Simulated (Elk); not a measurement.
# Refractive index and group index of rock-salt LiCl from a single oscillator fitted at two photon energies

An optical designer often has a crystal's refractive index at two convenient photon energies and needs it at a third, closer to the absorption edge. For short pulses the group index is needed too, since it sets the delay. Lithium chloride, a transparent cubic halide with one index for all directions, lets a two-parameter formula be tested against a full computed spectrum. The first attempt below contains an error in one step, which a physical check exposes and which is then put right.

## From the absorption spectrum to one oscillator

The starting point is the Kramers–Kronig relation between the real part ε₁ and the imaginary part ε₂ of the dielectric function. Below the edge there is no absorption, so ε₂ = 0 and ε₁ = n²:

n² − 1 = (2/π) ∫ E′ ε₂(E′) dE′ / (E′² − E²)

Only electronic transitions are included. The limit E → 0 therefore means photon energies small for the electrons but still well above the lattice vibrations, which lower the index in the infrared.

The one serious approximation is to gather all the absorption into a single line at E₀, ε₂ = (π/2) E_d δ(E′ − E₀). The integral then gives the form of Wemple and DiDomenico:

n² − 1 = E_d E₀ / (E₀² − E²)

Its reciprocal is a straight line in E²:

y = 1/(n² − 1) = y₀ − sE², with y₀ = E₀/E_d and s = 1/(E₀E_d)

Two values of the index fix the line. To see what E₀ means, both expressions for n² − 1 are expanded in E². With the moments M₋₁ = (2/π)∫ε₂ dE′/E′ and M₋₃ = (2/π)∫ε₂ dE′/E′³, matching the first two terms gives

E₀² = M₋₁/M₋₃

E₀ is thus a weighted mean transition energy, not the gap.

## Data

| quantity | symbol | value | unit | origin |
| --- | --- | --- | --- | --- |
| origin of the cell | cell | measured (diffraction) | – | structure |
| k-point mesh of the calculation | k | 11×11×11 | – | setting of the run |
| Lorentzian broadening of the spectrum | η | 0.1 | eV | setting of the run |
| least direct gap | E_g^dir | 6.090 | eV | computed [1] |
| first photon energy | E_a | 1.5 | eV | chosen condition |
| ε₁ there | ε_a | 3.2472 | – | computed [2] |
| second photon energy | E_b | 3.047 | eV | chosen condition |
| ε₁ there | ε_b | 3.4514 | – | computed [2] |
| photon energy of the prediction | E_c | 4.547 | eV | chosen condition |
| static constant in the RPA with local fields | ε_LF | 2.765 | – | computed [3] |

[1] Computed: Elk 11.2.3, DFT, PBEsol, all-electron APW+lo, Dirac cores, scalar-relativistic bands, ground state.

[2] Computed: Elk 11.2.3, DFT, PBEsol, all-electron APW+lo, Dirac cores, scalar-relativistic bands, independent-particle optical response without local fields.

[3] Computed: Elk 11.2.3, DFT, PBEsol, all-electron APW+lo, Dirac cores, scalar-relativistic bands, linear-response TDDFT, optical limit.

Constants: hc = 1239.8 eV nm.

The runs use the measured rock-salt geometry; starting structures of one or more of them came from the Crystallography Open Database. The broadening leaves a faint tail of ε₂ below the gap, which is neglected here by taking n² = ε₁.

## Fitting the line

At the two input energies,

y_a = 1/(3.2472 − 1) = 0.44500

y_b = 1/(3.4514 − 1) = 0.40793

The slope follows from their difference:

s = (0.44500 − 0.40793)/(3.047² − 1.500²) = 0.03707/7.034 = 0.005270 eV⁻²

The subtraction costs a figure, so E₀ is kept to three. The intercept is

y₀ = 0.44500 + 0.005270 × 1.500² = 0.45686

and the two parameters are

E₀ = √(y₀/s) = √(0.45686/0.005270) = 9.31 eV

E_d = 1/√(y₀s) = 1/√(0.45686 × 0.005270) = 20.4 eV

The oscillator lies well above the least direct gap:

E₀/E_g = 9.31/6.090 = 1.53

The low-energy electronic limit is

n²(0) = 1 + 1/0.45686 = 3.189

## Closer to the edge

The third photon energy, 4.547 eV, corresponds to the wavelength

λ_c = 1239.8 eV nm / 4.547 eV = 272.7 nm

The line predicts

n_c = √[1 + 1/(0.45686 − 0.005270 × 4.547²)] = √(1 + 1/0.3479) = 1.968

For the group index the slope of n is needed. Differentiating n² − 1 = 1/(y₀ − sE²) gives

E dn/dE = (n² − 1)² s E²/n

The group index is commonly written n − λ dn/dλ, with the dispersion term subtracted. Accordingly,

n_g = 1.968 − (1.968² − 1)² × 0.005270 × 4.547²/1.968 = 1.511

## The check and the repair

This value is below the phase index of 1.968, so a pulse would travel faster than its wave crests. That is the mark of anomalous dispersion. Here the crystal is transparent and its index rises with photon energy, so the pulse must be the slower of the two.

The fault is a sign carried from one variable to the other. The group velocity is dω/dk, and k is proportional to nE, so

n_g = d(nE)/dE = n + E dn/dE

Because E = hc/λ, the two slopes have opposite signs: E dn/dE = −λ dn/dλ. The minus sign belongs with the wavelength derivative, which is negative here. The energy derivative is positive and must be added:

n_g = 1.968 + (1.968² − 1)² × 0.005270 × 4.547²/1.968 = 2.425

| step | symbol | value | unit |
| --- | --- | --- | --- |
| 1/(n² − 1) at the first energy | y_a | 0.44500 | – |
| the same at the second energy | y_b | 0.40793 | – |
| minus the slope against E² | s | 0.005270 | 1/eV² |
| intercept | y_0 | 0.45686 | – |
| oscillator energy | E_0 | 9.31 | eV |
| dispersion energy | E_d | 20.4 | eV |
| static limit of n² | n^2(0) | 3.189 | – |
| predicted index | n_c | 1.968 | – |
| wavelength of the prediction | λ_c | 272.7 | nm |
| group index | n_g | 2.425 | – |
| oscillator energy over the least direct gap | E_0/E_g^dir | 1.53 | – |

## How well one oscillator does

| quantity | by hand | reference | unit | hand value less reference |
| --- | --- | --- | --- | --- |
| index at the third energy, against the root of the computed ε₁ | 1.968 | 1.976 (a) | – | −0.0080 (−0.4 %) |
| group index, against a centred difference of the computed index curve | 2.425 | 2.495 (a) | – | −0.070 (−2.8 %) |
| static limit, against the computed ε∞ (independent particles) | 3.189 | 3.190 (a) | – | −0.0010 (−0.0 %) |
| oscillator energy, beside the highest peak of the computed ε₂ (a related, not identical, quantity) | 9.31 | 9.891 (a) | eV | −0.58 (−5.9 %) |

(a) Full calculation, as in [2].

The references come from the same computed spectrum as the inputs, so the comparison tests the oscillator's shape and not the accuracy of the spectrum for real LiCl.

The low-energy limit agrees to one unit in the last printed digit. At 4.547 eV the index is low by 0.4 % and the group index by 2.8 %. Most of the latter miss sits in the slope: the dispersion term n_g − n is 0.457 from the oscillator and about 0.52 from the computed curve (the difference of the two references in the table), a shortfall of roughly 12 %.

The direction of both misses can be shown. Write x = E², F = n² − 1, w = (2/π)E′ε₂ and g = 1/(E′² − x). Then F = ∫wg dE′, F′ = ∫wg² dE′ and F″ = 2∫wg³ dE′, with primes on F for derivatives in x, and

(1/F)″ = (2F′² − F F″)/F³ ≤ 0

by the Cauchy–Schwarz inequality. The true curve of 1/(n² − 1) therefore bends downward. Beyond the second input it lies below the fitted line and falls more steeply, so the oscillator underestimates both the index and its slope. Physically, transitions just above the gap gain weight as the photon energy approaches them, while the single line stays at E₀.

The highest peak of ε₂ lies 0.58 eV above E₀. This is no error of the fit, because a weighted mean of a broad spectrum need not coincide with its tallest peak.

## What the numbers say about real LiCl

The fit is good enough for the index at this distance from the edge, less so for pulse delays, and it should not be carried up to the edge itself. Its inputs are a larger concern. Including local fields in the RPA lowers the computed static constant from 3.190 to 2.765. That is about 13 %, or roughly 7 % in the index, far more than the oscillator's own miss. The semilocal gap is also too small, which makes the computed dispersion at 272.7 nm too strong.

The next calculation would be a Bethe–Salpeter spectrum on quasiparticle bands, with local fields included. The wider gap would raise E₀ and lower both the index and the group index at this wavelength; local fields would lower the index further. Electron–hole attraction would act the other way, drawing strength back towards the edge and recovering part of the index. The expected net change is downward for both indices, though this is argued from the separate effects and not shown here.

Wall times in the study that this comes from, which may hold more runs than are used here (Elk, PBEsol, LAPW, LiCl, 2 atoms), all on 4 threads of Arm Neoverse V2, shared host:

| run | k-mesh | local-field cutoff | runs | wall time |
| --- | --- | --- | --- | --- |
| SCF | 11×11×11 | – | 2 | 3.8 to 6.2 s each |
| independent-particle spectrum | 11×11×11 | – | 1 | 0.77 s |
| – | 11×11×11 | 2.2 1/bohr | 1 | 89 s |
| SCF | 6×6×6 | – | 1 | 2.3 s |

Each time is that of one step. Some steps read the files of earlier runs, which need not all be listed here.
